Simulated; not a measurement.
# The valence band of CmAs as photoemission sees it

Wanted: projected DOS of CmAs, weighted into photoemission and X-ray emission spectra, at several levels of theory.

Program: an electronic-structure code. Level of theory: DFT, PBEsol, plane-wave PAW, default files, scalar-relativistic, in the first sound run; inputs show where later runs differ. Results are calculated unless marked as measured.

This is a report of a sequence of runs, with most program output left out.

In doubt: an open 5f shell, unless half filled, can sit in one of many states, so energies may not be the lowest and differences between runs may mislead.

### 1. Starting point

It takes space group Fm-3m (No. 225, cubic). The conventional cell has a = 5.901 Å, b = 5.901 Å, c = 5.901 Å, α = 90.00°, β = 90.00°, γ = 90.00°. Cm has 6 As at 2.95 Å nearest. As has 6 Cm at 2.95 Å nearest. Farther neighbours are not listed.

### 2. Self-consistent run, DOS and bands

The base run gives the projected DOS, from which the spectra are built. The DOS is taken on a denser mesh than the density.

input.yaml

```yaml
crystal:
  lattice:
    - [0.0, 2.9505, 2.9505]
    - [2.9505, 0.0, 2.9505]
    - [2.9505, 2.9505, 0.0]
  atoms:
    - { symbol: Cm, position: [0.5, 0.5, 0.5], spin: 7.0 }
    - { symbol: As, position: [0.0, 0.0, 0.0] }
magnetization:
  spin_polarized: true
kpoints:
  mp_grid: { grid: [12, 12, 12] }
  band_path:
    path:
      - [[0.0, 0.0, 0.0], [0.5, 0.0, 0.5], [0.625, 0.25, 0.625]]
      - [[0.375, 0.375, 0.75], [0.0, 0.0, 0.0], [0.5, 0.5, 0.5], [0.5, 0.25, 0.75], [0.5, 0.0, 0.5]]
    npoints: 15
scf:
  occupations: { method: fermi_dirac, width: 0.05 }
  n_extra_bands: 8
hamiltonian:
  xc: pbesol
  pseudopotentials: { kind: paw }
output:
  forces: true
  stress: true
  dos:
    projected: true
    de: 0.05
    e_range: [-30, 12]
    nscf_kmesh: { grid: [20, 20, 20] }
  fatbands: true
  write_density: true
  write_potential: true
  elf: true
  volumetric_format: npy
```

On the command line:

```bash
dft run input.yaml --threads 2 --pin off --max-ram 4096MiB --backend cpu --events-out ev --progress --plain --runs-dir out
```

Run time: 13 s. Hardware: 2 threads of Intel Xeon Platinum 8488C (Sapphire Rapids), shared host; peak memory 0.61 GiB.

Numbers from this step:

| Quantity | Value |
| --- | --- |
| free energy | -20809.4622 eV |
| energy at zero smearing | -20809.4606 eV |
| smearing term TS | 0.003124 eV |
| Fermi energy | 12.96 eV |
| magnetization | 6.961 μB |
| absolute magnetization | 7.129 μB |
| site moments | 6.690, -0.08015 μB |
| symmetry operations | 48 |
| pressure | -2.851 GPa |
| zero of energy | Fermi level |
| share of occupied states in no projected shell | 0.0014 of the occupied states in the window |
| DOS at the Fermi level | 0.3047 states/eV/cell |

Electronic bands along the path, in eV, zero at the Fermi level; # counts the bands kept:

| point | up #9 | up #10 | up #11 | up #12 | down #2 | down #3 | down #5 | down #6 |
| --- | --- | --- | --- | --- | --- | --- | --- | --- |
| Γ | 1.02 | 1.02 | 1.02 | 1.09 | -0.81 | -0.81 | 0.72 | 1.20 |
| 0.47 of the way | -2.20 | -0.15 | -0.15 | -0.02 | -2.88 | -1.01 | 0.36 | 0.99 |
| X | -2.32 | -0.98 | -0.03 | -0.03 | -1.93 | -1.00 | -0.25 | 0.92 |
| 0.53 of the way | -2.32 | -1.61 | -0.51 | 0.26 | -1.93 | -1.71 | 0.12 | 0.92 |
| U | -2.41 | -2.28 | -1.20 | 1.06 | -2.68 | -1.92 | 0.50 | 0.90 |
| jump to K | -2.41 | -2.28 | -1.20 | 1.06 | -2.68 | -1.92 | 0.50 | 0.90 |
| 0.53 of the way | -2.13 | -1.50 | -1.16 | 1.93 | -3.11 | -1.74 | 0.62 | 0.91 |
| Γ | 1.02 | 1.02 | 1.02 | 1.09 | -0.81 | -0.81 | 0.72 | 1.20 |
| 0.47 of the way | -1.82 | -1.04 | -1.04 | 1.82 | -2.66 | -1.44 | 0.61 | 0.96 |
| L | -2.64 | -2.39 | -2.39 | 3.88 | -4.50 | -2.08 | 0.69 | 0.84 |
| 0.53 of the way | -2.68 | -2.15 | -1.82 | 2.74 | -3.63 | -1.92 | 0.74 | 0.79 |
| W | -2.11 | -2.11 | -2.04 | 2.81 | -2.63 | -1.83 | 0.74 | 0.74 |
| 0.53 of the way | -2.31 | -1.54 | -1.22 | 0.94 | -1.93 | -1.80 | 0.28 | 0.90 |
| X | -2.32 | -0.98 | -0.03 | -0.03 | -1.93 | -1.00 | -0.25 | 0.92 |

Of the projections kept (Cm s, Cm d, Cm f, As s, As p, not projected), the largest for each band there; the rest of the weight can lie on other orbitals:

| point | up #9 | up #10 | up #11 | up #12 | down #2 | down #3 | down #5 | down #6 |
| --- | --- | --- | --- | --- | --- | --- | --- | --- |
| Γ | Cm d 0.98 | Cm d 0.98 | Cm d 0.98 | As p 0.87 | As p 0.56 | As p 0.56 | Cm f 0.98 | Cm f 1.00 |
| X | As p 0.92 | Cm d 0.99 | As p 0.83 | As p 0.83 | As p 0.90 | As p 0.70 | Cm d 0.98 | Cm f 0.99 |
| U | Cm f 0.51 | As p 0.68 | As p 0.54 | Cm d 0.65 | As p 0.60 | As p 0.74 | Cm f 0.61 | Cm f 0.98 |
| K | Cm f 0.51 | As p 0.68 | As p 0.54 | Cm d 0.65 | As p 0.60 | As p 0.74 | Cm f 0.61 | Cm f 0.98 |
| Γ | Cm d 0.98 | Cm d 0.98 | Cm d 0.98 | As p 0.87 | As p 0.56 | As p 0.56 | Cm f 0.98 | Cm f 1.00 |
| L | Cm f 0.98 | Cm d 0.50 | Cm d 0.50 | Cm d 0.97 | As p 0.50 | As p 0.56 | Cm f 0.91 | Cm f 0.98 |

The DOS has structure finer than the step of the table below, so its rows give means over 1 eV, whole bins alone (the curve runs from -23.3 to 1.68 eV). Peaks (eV: height): total -21.5: 13.1, -18.9: 10.1, -2.7: 25.7, 1.1: 13.1; Cm 5f -2.7: 24.8, 1.1: 12.4; As 4p -3.0: 1.16, -1.9: 3.16; Cm 6d -9.8: 0.684, -1.9: 1.71, 0.6: 0.706, 1.3: 0.600; As 4s -9.8: 2.44.

* holds the states left over by the projection beside any projected weight of its own. The DOS by E, zero at the Fermi level; means over each step; 7 of 8 lines; values in states/eV/cell:

| E (eV) | total | Cm 5f | As 4p | Cm 6d | As 4s | Cm 7s | Cm 7p* |
| --- | --- | --- | --- | --- | --- | --- | --- |
| -22 | 2.51 | 1.2e-4 | 0.0465 | 0.0154 | 0.0127 | 0.00574 | 0 |
| -21 | 0.493 | 2.6e-5 | 0.00473 | 0.00114 | 1.4e-4 | 1.3e-4 | 0 |
| -20 | 0 | 0 | 0 | 0 | 0 | 0 | 0 |
| -19 | 3.00 | 2.1e-4 | 0.0688 | 0.0223 | 0.0232 | 0.00859 | 0 |
| -18 | 0 | 0 | 0 | 0 | 0 | 0 | 0 |
| -17 | 0 | 0 | 0 | 0 | 0 | 0 | 0 |
| -16 | 0 | 0 | 0 | 0 | 0 | 0 | 0 |
| -15 | 0 | 0 | 0 | 0 | 0 | 0 | 0 |
| -14 | 0 | 0 | 0 | 0 | 0 | 0 | 0 |
| -13 | 0 | 0 | 0 | 0 | 0 | 0 | 0 |
| -12 | 0 | 0 | 0 | 0 | 0 | 0 | 0 |
| -11 | 0.146 | 3.5e-4 | 0.00131 | 0.00290 | 0.0875 | 0.0510 | 0.00297 |
| -10 | 1.79 | 0.0131 | 0.00867 | 0.326 | 1.27 | 0.115 | 0.0594 |
| -9 | 0.0621 | 7.7e-4 | 1.1e-4 | 0.00411 | 0.0527 | 8.8e-4 | 0.00350 |
| -8 | 0 | 0 | 0 | 0 | 0 | 0 | 0 |
| -7 | 0 | 0 | 0 | 0 | 0 | 0 | 0 |
| -6 | 0 | 0 | 0 | 0 | 0 | 0 | 0 |
| -5 | 0.0522 | 0.00124 | 0.0247 | 0.0157 | 5.0e-4 | 0.00973 | 3.5e-4 |
| -4 | 1.02 | 0.146 | 0.475 | 0.215 | 0.0157 | 0.154 | 0.0113 |
| -3 | 7.43 | 6.32 | 0.699 | 0.253 | 0.0166 | 0.107 | 0.0312 |
| -2 | 3.06 | 0.443 | 1.60 | 0.892 | 0.0220 | 0.0241 | 0.0787 |
| -1 | 1.30 | 0.211 | 0.673 | 0.374 | 0.00701 | 0.00596 | 0.0261 |
| 0 | 0.490 | 0.146 | 0.117 | 0.213 | 0.00147 | 0.00242 | 0.00987 |
| 1 | 6.82 | 6.12 | 0.112 | 0.500 | 0.00672 | 0.0146 | 0.0681 |

This run's widths, added to any smearing of the DOS itself: Gaussian 0.2 eV, Lorentzian 0.05 eV plus 0.03 an eV of depth. Table of intensity by binding energy, zero at the Fermi level; values in % of the maximum within 13 eV:

| binding energy (eV) | 21.2 eV | 100 eV | 400 eV | 1486.7 eV | 5414.7 eV |
| --- | --- | --- | --- | --- | --- |
| -1 | 0.337 | 0.0903 | 0.102 | 0.0990 | 0.123 |
| 0 | 4.40 | 0.311 | 0.410 | 0.398 | 0.587 |
| 1 | 26.4 | 2.27 | 3.08 | 2.86 | 3.88 |
| 2 | 79.5 | 5.32 | 7.73 | 7.12 | 10.2 |
| 3 | 50.0 | 47.1 | 47.8 | 47.5 | 48.2 |
| 4 | 18.3 | 1.86 | 2.48 | 2.31 | 3.14 |
| 5 | 1.32 | 0.275 | 0.320 | 0.309 | 0.390 |
| 6 | 0.384 | 0.124 | 0.144 | 0.139 | 0.191 |
| 7 | 0.276 | 0.0744 | 0.0968 | 0.0917 | 0.156 |
| 8 | 0.348 | 0.0557 | 0.0955 | 0.0859 | 0.196 |
| 9 | 1.22 | 0.0800 | 0.252 | 0.207 | 0.632 |
| 10 | 15.5 | 0.497 | 2.25 | 1.81 | 6.04 |
| 11 | 1.01 | 0.0685 | 0.269 | 0.214 | 0.720 |
| 12 | - | 0.0278 | 0.0709 | 0.0616 | 0.206 |
| 13 | - | 0.0226 | 0.0522 | 0.0472 | 0.173 |
| 14 | - | 0.0221 | 0.0523 | 0.0482 | 0.197 |
| 15 | - | 0.0251 | 0.0636 | 0.0593 | 0.266 |
| 16 | - | 0.0341 | 0.0934 | 0.0875 | 0.421 |
| 17 | - | 0.0611 | 0.179 | 0.168 | 0.846 |
| 18 | - | 0.199 | 0.610 | 0.573 | 2.97 |
| 19 | - | 1.57 | 4.87 | 4.57 | 23.8 |
| 20 | - | 0.252 | 0.775 | 0.727 | 3.78 |
| 21 | - | 0.487 | 1.50 | 1.41 | 7.38 |
| 22 | - | 0.821 | 2.54 | 2.39 | 12.5 |
| 23 | - | 0.116 | 0.355 | 0.334 | 1.73 |

Maxima picked by a test of local sharpness, so broad peaks and shoulders can be missing; peaks within 0.45 eV of a curve's cut are left out. Valence peaks, by row:

| photon energy (eV) | binding energy (eV) | height (% of the maximum within 13 eV) | main shell | its share (%) |
| --- | --- | --- | --- | --- |
| 21.2 | 9.9 | 16.51 | Cm 6d | 96.11 |
| 21.2 | 3.6 | 23.52 | Cm 6d | 46.83 |
| 21.2 | 2.8 | 73.03 | Cm 5f | 65.9 |
| 21.2 | 1.85 | 100 | Cm 6d | 59.31 |
| 100 | 2.75 | 100 | Cm 5f | 99.86 |
| 400 | 21.6 | 4.752 | Cm 6p | 98.27 |
| 400 | 18.95 | 4.937 | Cm 6p | 97.63 |
| 400 | 2.75 | 100 | Cm 5f | 99 |
| 400 | 1.85 | 8.292 | Cm 5f | 55.38 |
| 1487 | 21.6 | 4.467 | Cm 6p | 98.66 |
| 1487 | 18.95 | 4.633 | Cm 6p | 98.17 |
| 1487 | 2.75 | 100 | Cm 5f | 99.25 |
| 1487 | 1.85 | 7.472 | Cm 5f | 61.61 |
| 5415 | 21.6 | 23.36 | Cm 6p | 99.39 |
| 5415 | 18.95 | 24.17 | Cm 6p | 99.15 |
| 5415 | 9.85 | 6.63 | As 4s | 80.64 |
| 5415 | 2.75 | 100 | Cm 5f | 98.21 |
| 5415 | 1.85 | 11.39 | Cm 5f | 40 |

Shapes are the site's partial DOS without matrix elements, which overweights lines from ligand s bands. Table of intensity by emission energy less the core level's binding energy, zero at the Fermi level; read off at these points; values in % of the unpolarised maximum:

| emission energy less the core level's binding energy (eV) | As K-beta valence | As L3-N1 |
| --- | --- | --- |
| -23 | 1.47 | 0.571 |
| -22 | 2.34 | 1.16 |
| -21 | 2.54 | 1.08 |
| -20 | 2.71 | 1.33 |
| -19 | 3.17 | 2.10 |
| -18 | 2.34 | 1.23 |
| -17 | 1.64 | 1.12 |
| -16 | 1.40 | 1.35 |
| -15 | 1.38 | 1.85 |
| -14 | 1.49 | 2.82 |
| -13 | 1.71 | 4.91 |
| -12 | 2.06 | 10.8 |
| -11 | 2.62 | 34.9 |
| -10 | 3.35 | 98.1 |
| -9 | 4.18 | 40.6 |
| -8 | 5.62 | 11.7 |
| -7 | 8.32 | 5.29 |
| -6 | 13.9 | 3.10 |
| -5 | 26.7 | 2.39 |
| -4 | 51.6 | 3.12 |
| -3 | 78.0 | 3.27 |
| -2 | 99.5 | 3.33 |
| -1 | 75.8 | 1.87 |
| 0 | 37.0 | 0.878 |
| 1 | 18.0 | 0.542 |

Window up to 1.7 eV. Shell moments, by row:

| element | shell | occupied states an atom | centre of occupied part (eV) | rms width of occupied part (eV) | centre up to the window's top (eV) | rms width up to the window's top (eV) |
| --- | --- | --- | --- | --- | --- | --- |
| Cm | 7s | 0.4827 | -6.309 | 4.104 | -5.963 | 4.305 |
| Cm | 6p | 5.787 | -20.31 | 1.318 | -20.31 | 1.318 |
| Cm | 7p* | 0.2163 | -4.486 | 3.646 | -3.028 | 3.93 |
| Cm | 6d | 2.174 | -3.621 | 3.699 | -2.402 | 3.769 |
| Cm | 5f | 7.154 | -2.747 | 0.5384 | -0.9658 | 1.928 |
| As | 4s | 1.509 | -9.883 | 2.198 | -9.803 | 2.383 |
| As | 4p | 3.668 | -2.838 | 3.353 | -2.64 | 3.376 |

Shapes are the site's partial DOS without matrix elements, which overweights lines from ligand s bands. Emission peaks, by row:

| line | energy (eV) | height (%) |
| --- | --- | --- |
| As K-beta valence | -1.9 | 100 |
| As L3-N1 | -9.9 | 100 |

Spin density in the ac plane of the conventional cell at fractional y = 0.000, with atoms of Cm and As within 0.2 Å of it.

Ten even steps from '0' (-0.02 × 1e0 e/Å³) to '9' (8.38 × 1e0 e/Å³), each cell a mean:
```
0000001573000000
0000000121000000
0000000000000000
0000000000000000
0000000000000000
0000000000000000
4100000000000013
9400000000000027
7300000000000015
2100000000000001
0000000000000000
0000000000000000
0000000000000000
0000000000000000
0000001341000000
0000002794000000
```
Columns run along a (5.9 Å), rows up along c (5.9 Å), edges of the conventional cell, whose origin can differ from the input's. Atoms in or near the plane, at fractional coordinates: Cm at (0.50, 0.00), Cm at (0.00, 0.50), As at (0.00, 0.00), As at (0.50, 0.50).

Electrostatic potential energy in the ac plane of the conventional cell at fractional y = 0.000, with atoms of Cm and As within 0.2 Å of it. With pseudopotentials it is smooth inside the atoms' cores, unlike the true potential.

Values in eV, 16 rows by 16 columns, each cell a mean:
```
 23   7  -1  11   9  -7 -33 -57 -61 -44 -19   5  11   5  -1  19
  1  -2   6  13  12   2 -18 -33 -36 -26  -6   9  13  10   0  -1
  4   8  13  15  14  10   2  -7 -10  -2   7  12  15  14  10   5
 11  12  14  15  15  14  12   9   9  10  13  15  15  15  13  11
  3   7  11  14  15  15  13  11  10  12  14  15  15  12   9   5
-22 -13   2  11  14  13   6  -1  -1   2  11  14  13   7  -6 -19
-49 -34 -13   7  12   8  -2   7  12   0   2  12  10  -2 -26 -44
-63 -49 -22   3  11   4   1  23  25  12  -1  10   9 -10 -36 -61
-61 -44 -19   5  11   5  -1  19  23   7  -1  11   9  -7 -33 -57
-36 -26  -6   9  13  10   0  -1   1  -2   6  13  12   2 -18 -33
-10  -2   7  12  15  14  10   5   4   8  13  15  14  10   2  -7
  9  10  13  15  15  15  13  11  11  12  14  15  15  14  12   9
 10  12  14  15  15  12   9   5   3   7  11  14  15  15  13  11
 -1   2  11  14  13   7  -6 -19 -22 -13   2  11  14  13   6  -1
 12   0   2  12  10  -2 -26 -44 -49 -34 -13   7  12   8  -2   7
 25  12  -1  10   9 -10 -36 -61 -63 -49 -22   3  11   4   1  23
```
Columns run along a (5.9 Å; values clipped at the 3rd and 97th percentile), rows up along c (5.9 Å), edges of the conventional cell, whose origin can differ from the input's. Atoms in or near the plane, at fractional coordinates: Cm at (0.50, 0.00), Cm at (0.00, 0.50), As at (0.00, 0.00), As at (0.50, 0.50).

ELF in the ac plane of the conventional cell at fractional y = 0.000, with atoms of Cm and As within 0.2 Å of it. It is the smooth field of the valence electrons, not physical close to the nuclei.

Values, 16 rows by 16 columns, each cell a mean:
```
0.23 0.45 0.66 0.56 0.25 0.44 0.55 0.37 0.31 0.49 0.55 0.28 0.40 0.66 0.56 0.29
0.53 0.63 0.68 0.54 0.20 0.29 0.52 0.55 0.55 0.57 0.42 0.18 0.37 0.65 0.66 0.56
0.66 0.66 0.63 0.43 0.15 0.13 0.29 0.44 0.47 0.37 0.18 0.11 0.30 0.57 0.65 0.66
0.41 0.38 0.33 0.23 0.15 0.15 0.20 0.25 0.26 0.22 0.17 0.15 0.20 0.30 0.37 0.40
0.31 0.23 0.13 0.11 0.23 0.43 0.54 0.56 0.57 0.55 0.50 0.34 0.15 0.11 0.18 0.28
0.56 0.49 0.29 0.13 0.33 0.63 0.68 0.66 0.64 0.67 0.67 0.50 0.17 0.18 0.42 0.55
0.45 0.54 0.49 0.23 0.38 0.66 0.63 0.45 0.38 0.54 0.67 0.55 0.22 0.37 0.57 0.49
0.22 0.45 0.56 0.31 0.41 0.66 0.53 0.23 0.22 0.38 0.64 0.57 0.26 0.47 0.55 0.31
0.31 0.49 0.55 0.28 0.40 0.66 0.56 0.29 0.23 0.45 0.66 0.56 0.25 0.44 0.55 0.37
0.55 0.57 0.42 0.18 0.37 0.65 0.66 0.56 0.53 0.63 0.68 0.54 0.20 0.29 0.52 0.55
0.47 0.37 0.18 0.11 0.30 0.57 0.65 0.66 0.66 0.66 0.63 0.43 0.15 0.13 0.29 0.44
0.26 0.22 0.17 0.15 0.20 0.30 0.37 0.40 0.41 0.38 0.33 0.23 0.15 0.15 0.20 0.25
0.57 0.55 0.50 0.34 0.15 0.11 0.18 0.28 0.31 0.23 0.13 0.11 0.23 0.43 0.54 0.56
0.64 0.67 0.67 0.50 0.17 0.18 0.42 0.55 0.56 0.49 0.29 0.13 0.33 0.63 0.68 0.66
0.38 0.54 0.67 0.55 0.22 0.37 0.57 0.49 0.45 0.54 0.49 0.23 0.38 0.66 0.63 0.45
0.22 0.38 0.64 0.57 0.26 0.47 0.55 0.31 0.22 0.45 0.56 0.31 0.41 0.66 0.53 0.23
```
Columns run along a (5.9 Å), rows up along c (5.9 Å), edges of the conventional cell, whose origin can differ from the input's. Atoms in or near the plane, at fractional coordinates: Cm at (0.50, 0.00), Cm at (0.00, 0.50), As at (0.00, 0.00), As at (0.50, 0.50).

Recipe: projected DOS times atomic cross section and asymmetry factor (unpolarised light, 45° from the beam), occupied states only, Fermi edge at 20 K, a Lorentzian width of 0.05 eV growing by 0.03 eV per eV of binding energy, and a resolution of 0.2 eV. Curves are cut 10 eV under the photon energy, above any shell that the free atom's threshold puts out of reach, or at the lower edge of the window: 11.2 eV at 21.2 eV, 23.4 eV at 100 eV, 23.4 eV at 400 eV, 23.4 eV at 1486.7 eV and 23.4 eV at 5414.7 eV. A star in tables and legends marks shells that hold the states left over by the projection (0.1 % of the filled ones), a stand-in for orbitals that the files don't project on. Matrix elements of the solid and inelastic losses aren't modelled, nor non-dipole terms, which matter above 3 keV.

Share of each shell in the spectrum's area (%), by photon energy:

| shell | 21.2 eV | 100 eV | 400 eV | 1486.7 eV | 5414.7 eV |
| --- | --- | --- | --- | --- | --- |
| Cm 6p | 0.0 | 5.8 | 14.6 | 14.2 | 42.9 |
| Cm 6d | 52.7 | 0.6 | 1.5 | 2.5 | 4.7 |
| Cm 5f | 15.5 | 92.2 | 74.6 | 77.2 | 43.7 |
| As 4s | 0.1 | 0.7 | 3.2 | 2.4 | 4.8 |
| As 4p | 31.0 | 0.8 | 5.9 | 3.6 | 3.5 |

The DOS rests on a finite mesh, so a small value at the Fermi level is uncertain. At the Fermi level the DOS is 0.30 states/eV a cell, and on the broadened curves Cm 6d holds 54 % of the total there.

### 3. With spin–orbit coupling

This step: DFT, PBEsol, plane-wave PAW, default files, with spin-orbit coupling.

Spin–orbit coupling splits and shifts levels of heavy atoms, so the bands are solved again with spinors.

input.yaml

```yaml
crystal:
  lattice:
    - [0.0, 2.9505, 2.9505]
    - [2.9505, 0.0, 2.9505]
    - [2.9505, 2.9505, 0.0]
  atoms:
    - { symbol: Cm, position: [0.5, 0.5, 0.5], spin: 7.0, spin_axis: [0, 0, 1] }
    - { symbol: As, position: [0.0, 0.0, 0.0] }
magnetization:
  noncollinear: true
  spin_orbit: true
kpoints:
  mp_grid: { grid: [12, 12, 12] }
  band_path:
    path:
      - [[0.0, 0.0, 0.0], [0.5, 0.0, 0.5], [0.625, 0.25, 0.625]]
      - [[0.375, 0.375, 0.75], [0.0, 0.0, 0.0], [0.5, 0.5, 0.5], [0.5, 0.25, 0.75], [0.5, 0.0, 0.5]]
    npoints: 15
scf:
  occupations: { method: fermi_dirac, width: 0.05 }
  n_extra_bands: 16
hamiltonian:
  xc: pbesol
  pseudopotentials: { kind: paw_fr }
output:
  forces: true
  stress: true
  dos:
    projected: true
    de: 0.05
    e_range: [-30, 12]
    nscf_kmesh: { grid: [20, 20, 20] }
    method: { smearing: { sigma: 0.08, scheme: gaussian } }
  fatbands: true
```

It took 2.6 min on 2 threads; peak memory 1.6 GiB.

This step gave:

| Quantity | Value |
| --- | --- |
| free energy | -20919.4500 eV |
| energy at zero smearing | -20919.4485 eV |
| smearing term TS | 0.003003 eV |
| Fermi energy | 13.04 eV |
| magnetization | 6.606 μB |
| absolute magnetization | 6.786 μB |
| symmetry operations | 8 |
| pressure | -4.199 GPa |
| share of occupied states in no projected shell | 0.0018 of the occupied states in the window |
| DOS at the Fermi level | 0.3619 states/eV/cell |

The electronic bands at the labelled points (eV, zero at the Fermi level; # counts the bands kept):

| point | #12 | #13 | #14 | #15 | #16 | #17 | #18 | #19 |
| --- | --- | --- | --- | --- | --- | --- | --- | --- |
| Γ | -0.79 | 0.63 | 0.81 | 0.89 | 0.97 | 1.01 | 1.03 | 1.14 |
| 0.47 of the way | -1.22 | -1.20 | -0.14 | -0.11 | -0.06 | 0.31 | 0.69 | 0.98 |
| X | -1.15 | -1.08 | -1.06 | -0.35 | 0.09 | 0.11 | 0.62 | 0.94 |
| 0.53 of the way | -1.71 | -1.59 | -1.15 | -0.53 | 0.12 | 0.24 | 0.61 | 0.94 |
| U | -2.02 | -1.89 | -1.52 | -1.21 | 0.51 | 0.57 | 0.90 | 1.01 |
| jump to K | -2.06 | -2.03 | -1.52 | -1.11 | 0.39 | 0.78 | 0.98 | 1.00 |
| 0.53 of the way | -1.79 | -1.52 | -1.36 | -1.23 | 0.61 | 0.65 | 0.98 | 1.13 |
| Γ | -0.79 | 0.63 | 0.81 | 0.89 | 0.97 | 1.01 | 1.03 | 1.14 |
| 0.47 of the way | -1.50 | -1.48 | -1.11 | -0.98 | 0.55 | 0.78 | 0.97 | 1.25 |
| L | -2.19 | -2.18 | -2.16 | -1.87 | 0.53 | 0.72 | 0.83 | 1.12 |
| 0.53 of the way | -2.08 | -1.98 | -1.88 | -1.68 | 0.54 | 0.73 | 0.91 | 1.06 |
| W | -2.14 | -1.76 | -1.73 | -1.68 | 0.52 | 0.72 | 0.99 | 1.00 |
| 0.53 of the way | -1.74 | -1.55 | -1.47 | -1.11 | 0.27 | 0.53 | 0.92 | 0.94 |
| X | -1.15 | -1.08 | -1.06 | -0.35 | 0.09 | 0.11 | 0.62 | 0.94 |

Of the projections kept (Cm s, Cm d, Cm f, As s, As p, not projected), the largest for each band there; the rest of the weight can lie on other orbitals:

| point | #12 | #13 | #14 | #15 | #16 | #17 | #18 | #19 |
| --- | --- | --- | --- | --- | --- | --- | --- | --- |
| Γ | Cm f 0.49 | Cm f 0.91 | Cm d 0.98 | Cm d 0.98 | As p 0.66 | Cm d 0.98 | As p 0.79 | As p 0.60 |
| X | As p 0.73 | As p 0.73 | Cm d 0.99 | Cm d 0.98 | As p 0.77 | As p 0.80 | Cm f 0.96 | Cm f 0.99 |
| U | As p 0.65 | Cm f 0.97 | As p 0.64 | As p 0.49 | Cm f 0.60 | Cm f 0.95 | Cm f 0.74 | Cm f 0.69 |
| K | As p 0.58 | Cm f 0.48 | As p 0.63 | As p 0.43 | Cm f 0.65 | Cm f 0.98 | Cm f 0.43 | Cm f 0.98 |
| Γ | Cm f 0.49 | Cm f 0.91 | Cm d 0.98 | Cm d 0.98 | As p 0.66 | Cm d 0.98 | As p 0.79 | As p 0.60 |
| L | As p 0.56 | Cm f 1.00 | As p 0.55 | Cm f 0.99 | Cm f 0.95 | Cm f 0.97 | Cm f 0.96 | Cm f 0.98 |

Side by side:

| quantity | this run | base run | difference |
| --- | --- | --- | --- |
| DOS at the Fermi level (states/eV/cell) | 0.3619 | 0.3047 | 0.0572 |

Of the bands kept, 5 cross the Fermi level on this path (spinor bands, one electron each).

[end of part 1 of 2]

[Logs are printed without paths, hosts, clocks, repeated set-up lines and the standing remarks that a program may print on its own settings, such as how far it seeks lower states.]

[Hosts, paths, dates, database ids (printed as entryN), source tags and the programs' standing remarks are cut or masked in the printed files.]

[Maps of the electrostatic potential energy from the program leave out the sawtooth potential of an applied field or a dipole correction, so their vacuum need not be flat; work functions include it.]

[Peak lists hold at most the 14 tallest peaks of each spectrum; further lines can be left out.]
